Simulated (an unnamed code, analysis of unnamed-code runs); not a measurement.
# V_O (F centre) in MgO (Fm-3m), charge +1

Aim: the structure, spin and electronic states of V_O (F centre) in MgO (Fm-3m) with charge +1. The model is a cell of 128 host atoms with 1 O taken out.

Calculated with the unnamed code; plane-wave PAW DFT, PBEsol; relaxation and single points of a defect supercell at fixed charge in a uniform background.

## (1) The starting structure

The cell holds 127 atoms: 64 Mg and 63 O. Cell: a = 11.920 Å, b = 11.920 Å, c = 11.920 Å, α = 60.0°, β = 60.0°, γ = 60.0°. It derives from MgO (space group Fm-3m). Nearest the centre at fractional (0.375, 0.625, 0.375): Mg52 at 2.11 Å, Mg82 at 2.11 Å, Mg90 at 2.11 Å, Mg84 at 2.11 Å, Mg58 at 2.11 Å, Mg60 at 2.11 Å, O46 at 2.98 Å, O22 at 2.98 Å. The cell carries charge +1.

The host's dielectric constants go in as inputs: 3.25 for the electrons alone, 10.37 with the ions, from a response run on this crystal (DFPT, PBEsol) at that run's own cell.

The cell's shortest repeat is 11.9 Å.

The run is spin-polarised, with the moment locked to 1 μB.

## (2) Relaxation, PBEsol

Random displacements of about 0.05 Å break the site symmetry at the start, so that the relaxation can reach a distorted minimum if there is one. Forces are taken at the zone centre alone. The cell holds 1 electron fewer than the neutral one, with a uniform background that keeps it neutral on the whole. The electron count is odd, so at least one spin is unpaired; this run locks the moment at 1 μB.

qp1_M1.relax_smeared/input.yaml reads:

```yaml
crystal:
  lattice:
    - [0.0, 2.1072019, 2.1072019]
    - [2.1072019, 0.0, 2.1072019]
    - [2.1072019, 2.1072019, 0.0]
  atoms:
    - { symbol: Mg, position: [0.0, 0.0, 0.0] }
    - { symbol: O, position: [0.5, 0.5, 0.5] }
  supercell: [4, 4, 4]
  defects: [{ vacancy: 51 }]
total_charge: 1
basis:
  ecutwfc: 420
  xc_grid: 2
hamiltonian:
  xc: pbesol
kpoints:
  mp_grid: { grid: [1, 1, 1] }
magnetization:
  spin_polarized: true
  initial_magnetization: 1
  spin_locking: { lock_magnetization: hard }
scf:
  occupations: { method: fermi_dirac, width: 0.01 }
  max_iter: 100
output:
  forces: true
  charged_corrections: { epsilon: 3.25, static_epsilon: 10.37 }
relax:
  f_tol: 0.01
  max_steps: 80
  random_displacement: { amplitude: 0.05, seed: 7 }
checkpoint:
  write: "../qp1_M1.relax_smeared.run"
  compress: false
  write_wavefunctions: true
  write_every: 100000
```

Launch:

```bash
dft run input.yaml --threads 4 --pin off --max-ram 18841MiB --backend cpu --events-out ev --progress --plain --runs-dir out
```

Numbers of over 12 decimals in the logs are rounded to 6 here.

The log of the run:

```text
[... repeated set-up lines and file paths are left out, and long positions are rounded to six places ...]
Engine: dft, aarch64-unknown-linux-gnu
Pseudopotentials: kind: paw
Pseudopotential: Mg, paw, valence charge 10, recommended cutoff 420 eV (normal), Mg.paw
Pseudopotential: O, paw, valence charge 6, recommended cutoff 420 eV (normal), O.paw
Functional definition: PBEsol
  exchange = pbesol_x
  correlation = pbesol_c
Crystal: 127 atoms, lattice volume = 1197.646 Å³
Basis set: ecut = 420 eV, 23409 PW (Γ), exchange–correlation on 160×160×160 points (8 copies of the dense FFT grid, shifted against one another)
Bands: 636, of which v1, the nominal top of the filled ones, is band 509 counted from 1 (508 counted from 0)
Symmetry: 1 space group operations
k-points: 1
Non-local potential: Mg, projectors of the file, l = 0: 3, l = 1: 2, l = 2: 1
Non-local potential: O, projectors of the file, l = 0: 2, l = 1: 2, l = 2: 1
PAW form: soft (Blöchl's): semilocal exchange-correlation on the pseudo side does not see the compensation charge
PAW frozen core: Mg, regenerated for the run's functional, and the local potential with it (the file was generated under x = pbe(κ = 0.804, μ = 0.219515), c = pbe(β = 0.066725))
PAW frozen core: O, regenerated for the run's functional, and the local potential with it (the file was generated under x = pbe(κ = 0.804, μ = 0.219515), c = pbe(β = 0.066725))
PAW one-centre angular grid: Mg, 110 points (default); XC on 64 Gauss nodes
PAW one-centre angular grid: O, 110 points (default); XC on 64 Gauss nodes
Initial density: superposition of atomic densities (chi_scale 0.1, normalization cell, long waves kept (reshape's long-wave potential 0.38 eV rms))
Starting moments: Σ|m| = 1 μB on 127 of 127 sites
Initial wavefunctions: pseudopotential atomic-orbital guess
Functional: x = pbesol(κ = 0.804, μ = 0.123457), c = pbesol(β = 0.046)
SCF iter   1: F=—  HF=-157902.533568 eV  |F-HF|=—  |Δ(HF+E_count)|=         —  Δρ=3.78e-2 (↑3.63e-2 ↓3.78e-2)  dr2=3.36e1  dr2_m=7.05e-2  M=1.000 μB ∫|m|=1.047 μB  β_m=0.30  ethr=3.10e-3  ⟨swp⟩=6.0  Hψ=5456  notcnv=0  defer=83
preconditioner: auto → Resta (q_TF=auto, 2.655 Å⁻¹)  ε∞=3.5  [insulator: Δε(μ)=0.456 eV  Ē_g=15.380 eV  σ=0.010 eV  W_gap=1.00  n_scr=338 (ndim 8)  ℏωp=24.1 eV  f_vac=0.000  D(μ)=0.00/eV (n_scr^D=0)  ε∞_Penn≈3.5]
spin=Collinear: Resta preconditioning applied to the charge; magnetization (m = ρ↑ − ρ↓) channel mixes plain (no charge-response kernel on spin).
SCF iter   2: F=—  HF=-157898.557473 eV  |F-HF|=—  |Δ(HF+E_count)|=    3.98e0  Δρ=2.60e-2 (↑2.50e-2 ↓2.60e-2)  dr2=1.71e1  dr2_m=3.94e-2  M=1.000 μB ∫|m|=1.045 μB  β_m=0.62  ethr=3.10e-3  ⟨swp⟩=2.0  Hψ=1473  notcnv=0  defer=246
SCF iter   3: F=—  HF=-157897.666139 eV  |F-HF|=—  |Δ(HF+E_count)|=   8.91e-1  Δρ=4.68e-3 (↑4.67e-3 ↓4.68e-3)  dr2=6.30e-1  dr2_m=7.93e-4  M=1.000 μB ∫|m|=1.053 μB  β_m=0.68  ethr=1.69e-3  ⟨swp⟩=2.5  Hψ=1927  notcnv=0  defer=246
SCF iter   4: F=—  HF=-157897.780548 eV  |F-HF|=—  |Δ(HF+E_count)|=   1.14e-1  Δρ=1.55e-3 (↑1.47e-3 ↓1.55e-3)  dr2=9.37e-2  dr2_m=7.72e-5  M=1.000 μB ∫|m|=1.054 μB  β_m=0.67  ethr=6.19e-5  ⟨swp⟩=2.0  Hψ=1791  notcnv=0  defer=246
SCF iter   5: F=—  HF=-157897.780050 eV  |F-HF|=—  |Δ(HF+E_count)|=   4.97e-4  Δρ=4.26e-4 (↑4.24e-4 ↓4.26e-4)  dr2=4.85e-3  dr2_m=1.49e-5  M=1.000 μB ∫|m|=1.054 μB  β_m=0.79  ethr=9.22e-6  ⟨swp⟩=2.5  Hψ=1535  notcnv=0  defer=246
SCF iter   6: F=—  HF=-157897.783634 eV  |F-HF|=—  |Δ(HF+E_count)|=   3.58e-3  Δρ=2.29e-4 (↑2.26e-4 ↓2.29e-4)  dr2=1.69e-3  dr2_m=7.03e-7  M=1.000 μB ∫|m|=1.053 μB  β_m=0.69  ethr=4.77e-7  ⟨swp⟩=2.0  Hψ=1540  notcnv=0  defer=246
SCF iter   7: F=—  HF=-157897.784757 eV  |F-HF|=—  |Δ(HF+E_count)|=   1.12e-3  Δρ=2.89e-5 (↑2.86e-5 ↓2.89e-5)  dr2=2.28e-5  dr2_m=5.00e-8  M=1.000 μB ∫|m|=1.053 μB  β_m=0.80  ethr=1.66e-7  ⟨swp⟩=2.0  Hψ=1532  notcnv=0  defer=246
SCF iter   8: F=—  HF=-157897.784781 eV  |F-HF|=—  |Δ(HF+E_count)|=   2.36e-5  Δρ=1.10e-5 (↑1.08e-5 ↓1.10e-5)  dr2=3.52e-6  dr2_m=5.73e-9  M=1.000 μB ∫|m|=1.053 μB  β_m=0.83  ethr=2.46e-10  ⟨swp⟩=3.5  Hψ=3315  notcnv=0
SCF iter   9: F=-157897.784782 eV  HF=-157897.784783 eV  |F-HF|=1.22e-6  |Δ(HF+E_count)|=   1.78e-6  Δρ=6.92e-6 (↑6.70e-6 ↓6.92e-6)  dr2=1.65e-6  dr2_m=1.02e-9  M=1.000 μB ∫|m|=1.053 μB  ethr=2.46e-10  ⟨swp⟩=3.0  Hψ=2802  notcnv=0
SCF 1 converged in 9 iterations: F = -157897.784782 eV  dr2 = 1.65e-6
  greatest PAW one-centre occupation: 1.000 electrons in one spin orbital (limit 2), on the Mg atom at site 99 (counted from 0), in its partial waves of l = 0
relax step   1: F+E_penalty+E_count = -157897.78478154 eV  Δ(F+E_penalty+E_count) = +0.000e0 eV  max|allowed force component| = 2.440e0 eV/Å  Δτ_max = 0.0000 Å  (9 SCF iters, dr2 threshold 2.50e-6 eV, accepted)
[... the SCF cycles and remarks between the steps are left out from here to the last step ...]
relax step   2: F+E_penalty+E_count = -157899.90473314 eV  Δ(F+E_penalty+E_count) = -2.120e0 eV  max|allowed force component| = 6.841e-1 eV/Å  Δτ_max = 0.1467 Å  (6 SCF iters, dr2 threshold 1.00e-4 eV, accepted)
relax step   3: F+E_penalty+E_count = -157900.66363150 eV  Δ(F+E_penalty+E_count) = -7.589e-1 eV  max|allowed force component| = 5.173e-2 eV/Å  Δτ_max = 0.0627 Å  (6 SCF iters, dr2 threshold 2.93e-5 eV, accepted)
relax step   4: F+E_penalty+E_count = -157900.66601792 eV  Δ(F+E_penalty+E_count) = -2.386e-3 eV  max|allowed force component| = 5.924e-3 eV/Å  Δτ_max = 0.0065 Å  (5 SCF iters, dr2 threshold 1.67e-7 eV, accepted)
iter 1 solved again at ethr=1.10e-11 eV; its pass at ethr=3.10e-3 eV (dr2=1.12e-7 eV) is discarded
SCF iter   1: F=—  HF=-157900.666018 eV  |F-HF|=—  |Δ(HF+E_count)|=         —  Δρ=1.80e-6 (↑1.63e-6 ↓1.80e-6)  dr2=1.11e-7  dr2_m=7.29e-10  M=1.000 μB ∫|m|=1.046 μB  β_m=0.30  ethr=1.10e-11  ⟨swp⟩=1.0  Hψ=3532  notcnv=0  defer=242
SCF iter   2: F=-157900.666018 eV  HF=-157900.666018 eV  |F-HF|=9.40e-9  |Δ(HF+E_count)|=   1.56e-8  Δρ=1.02e-6 (↑9.08e-7 ↓1.02e-6)  dr2=4.02e-8  dr2_m=4.83e-10  M=1.000 μB ∫|m|=1.046 μB  ethr=9.83e-12  ⟨swp⟩=2.0  Hψ=3199  notcnv=0
SCF 5 converged in 2 iterations: F = -157900.666018 eV  dr2 = 4.02e-8
relax step   5: F+E_penalty+E_count = -157900.66601795 eV  Δ(F+E_penalty+E_count) = -3.536e-8 eV  max|allowed force component| = 5.930e-3 eV/Å  Δτ_max = 0.0000 Å  (2 SCF iters, accepted)
NSCF: frozen V_eff on 1 k-points
the band table was solved once a step of the walk had ended and its energy, with any forces and stress, was formed, with the checks that follow a solve (4587 applications of the Hamiltonian). They found nothing against the state; [...]
SCF converged after 2 iterations
Magnetization: 1.0000 μB (509.0000 up, 508.0000 down)
Absolute magnetization: 1.0450 μB (∫|ρ↑−ρ↓|, with the PAW one-centre terms)
Spin contamination: 0.0022 ħ² per cell (⟨S²⟩ above its minimum at these occupations)
Per-site moments (μB) at R_I (Å): [(3.750080800330062e-5, 0.864526), (0.000256661, 0.867540), (0.000430997, 0.863843), [... 124 left out ...]
Free energy (F): -157900.666018 eV
Harris-Foulkes:  -157900.666018 eV  (|F-HF|=9.40e-9)
Internal energy: -157900.666018 eV  (E = F + TS)
E sigma→0 (E₀):  -157900.666018 eV
Fermi energy:    10.415732 (↑ 11.276134, ↓ 9.506273) eV
--- Per-component energies (eV) ---
  E_band       = -18778.175012
  E_kinetic    = 16129.829619
  E_local      = -103150.192314  (includes V_loc(G=0)·N_el)
  E_nonlocal   = 9150.318372
  E_hartree    = 35720.185232
  E_xc         = -6566.138741
  E_vxc        = -8460.599727  (∫ρ·V_xc dr)
  E_paw        = -27566.169145  (= ΣΔE_a)
  E_vpaw       = -3888.073479  (= ΣTr[D̂ρ^β])
  E_aug_tail   = 0.158381  (compensation charges beyond the density's cutoff)
  E_ewald      = -81624.647745
  E_core_change = 5.990323  (= ΣΔE_core)
  E_smearing   = -0.000000  (= −TS)
  E_closure    = 0.000000  (closes the sum)
  E_deformation_potential = 18.238922  (in the stress; not in F)
  Σ components = -157900.666018   (vs F -157900.666018, Δ=0.00e0)
--- Forces (eV/Å), atoms counted from 1 ---
  atom   1  Mg    -0.00033431    -0.00326486    -0.00044489
  atom   2  O     -0.00027862     0.00134732     0.00023463
  [... 49 atoms left out ...]
  atom  52  Mg     0.00023609    -0.00008032     0.00374693
  atom  53  O     -0.00329522    -0.00335830    -0.00022546
  [... 4 atoms left out ...]
  atom  58  Mg     0.00086790     0.00458231    -0.00037467
  atom  59  O     -0.00307579     0.00002496    -0.00303029
  atom  60  Mg    -0.00347626    -0.00011102     0.00009505
  [... 14 atoms left out ...]
  atom  75  O      0.00247628    -0.00260938     0.00027106
  [... 6 atoms left out ...]
  atom  82  Mg     0.00593041     0.00026667    -0.00000944
  atom  83  O     -0.00023565    -0.00281707    -0.00286815
  atom  84  Mg     0.00029420    -0.00579476    -0.00022102
  [... 5 atoms left out ...]
  atom  90  Mg     0.00037739     0.00040050    -0.00556128
  [... 37 atoms left out ...]
  max |Σ_I F_I| component: 2.21e-4 eV/Å
--- Charged-cell corrections in eV (Makov–Payne, q = +1.000 e, ε = 10.370) ---
  F (periodic)     = -157900.666018  (uncorrected; the corrections below are reported, never added to it)
  E_corr1          = +0.188831  (monopole, q²α_M/2εL)
  F Makov-Payne    = -157900.477187  (F + E_corr1; no measured alignment; for a localised charge, not one spread in a band: unchecked)
  no potential alignment in this run, which stands beside a crystal: run the host's input off dft write-host-input, and read the two finished runs by dft place-levels (neither reads a slab, a wire or a sheet, whose cell leaves a vacuum)
--- Band table (eV) ---
  k-point 0 ↑: bands = ["-64.1782", "-64.1768", "-64.1767", "-64.1766", [... 628 left out ...] "20.3120", "20.3873", "20.3874", "20.3874"]
  k-point 0 ↓: bands = ["-64.1695", "-64.1681", "-64.1680", "-64.1678", [... 628 left out ...] "20.3203", "20.3959", "20.4069", "20.4069"]
--- Relaxed structure (5 steps of the walk, 5 accepted, 0 SCFs on fresh bases) ---
  F+E_penalty+E_count = -157900.66601795 eV   max|allowed force component| = 5.930e-3 eV/Å
  atoms:
    - { symbol: Mg, position: [-0.000445, 0.000513, -0.000368] }
    - { symbol: O, position: [0.125095, 0.124591, 0.125184] }
    [... 49 atoms left out ...]
    - { symbol: Mg, position: [0.243638, 0.493810, 0.506323] }
    - { symbol: O, position: [0.374943, 0.625118, 0.622585] }
    [... 4 atoms left out ...]
    - { symbol: Mg, position: [0.243633, 0.756430, 0.243699] }
    - { symbol: O, position: [0.374942, 0.872684, 0.375016] }
    - { symbol: Mg, position: [0.243637, 0.756424, 0.506325] }
    [... 14 atoms left out ...]
    - { symbol: O, position: [0.622493, 0.377563, 0.375021] }
    [... 6 atoms left out ...]
    - { symbol: Mg, position: [0.506256, 0.493803, 0.243698] }
    - { symbol: O, position: [0.622501, 0.625124, 0.375018] }
    - { symbol: Mg, position: [0.506263, 0.493800, 0.506336] }
    [... 5 atoms left out ...]
    - { symbol: Mg, position: [0.506259, 0.756442, 0.243695] }
    [... 37 atoms left out ...]
```

Wall time 2.5 min (4 threads of Arm Neoverse V2, shared host); peak memory 4.5 GiB.

Step by step:

```csv
step,energy less that of the first step (eV),largest force component (eV/Å)
1,0.0000,2.4400
2,-2.1200,0.6841
3,-2.8789,0.0517
4,-2.8812,0.0059
5,-2.8812,0.0059
```

The atoms that moved most (Å, from the sites as typed, ahead of the random displacement):

```csv
atom,dx,dy,dz,length
Mg84,0.000,0.107,0.000,0.107
Mg90,0.000,0.000,0.107,0.107
Mg82,-0.107,0.000,0.000,0.107
Mg58,0.000,-0.106,0.000,0.106
Mg52,0.000,0.000,-0.106,0.106
Mg60,0.106,0.000,0.000,0.106
O75,0.021,-0.021,0.000,0.029
O57,0.000,0.021,-0.021,0.029
```

The largest force component ends at 0.0059 eV/Å, within the tolerance of 0.01 eV/Å. The energy fell by 2.88 eV, counted from the randomly displaced start.

The atoms nearest to the centre after the run:

```csv
atom,distance (Å)
Mg82,2.213
Mg52,2.213
Mg84,2.213
Mg58,2.214
Mg90,2.214
Mg60,2.215
O75,2.950
O44,2.950
O50,2.950
O81,2.950
O46,2.950
O20,2.951
O83,2.951
O57,2.952
O22,2.952
O53,2.952
```

(Continued in part 2 of 2.)

[Logs are printed without paths, hosts, clocks, repeated set-up lines and the standing remarks that a program may print on its own settings, such as how far it seeks lower states.]

[Hosts, paths, dates, database ids (printed as entryN), source tags and the programs' standing remarks are cut or masked in the printed files.]

[A defect's name tells the site on which it was built; relaxed atoms can leave that site.]

[For some hosts the program warned that the k-mesh of the response run may be too coarse for force constants and the static dielectric constant; such warnings are not shown here.]
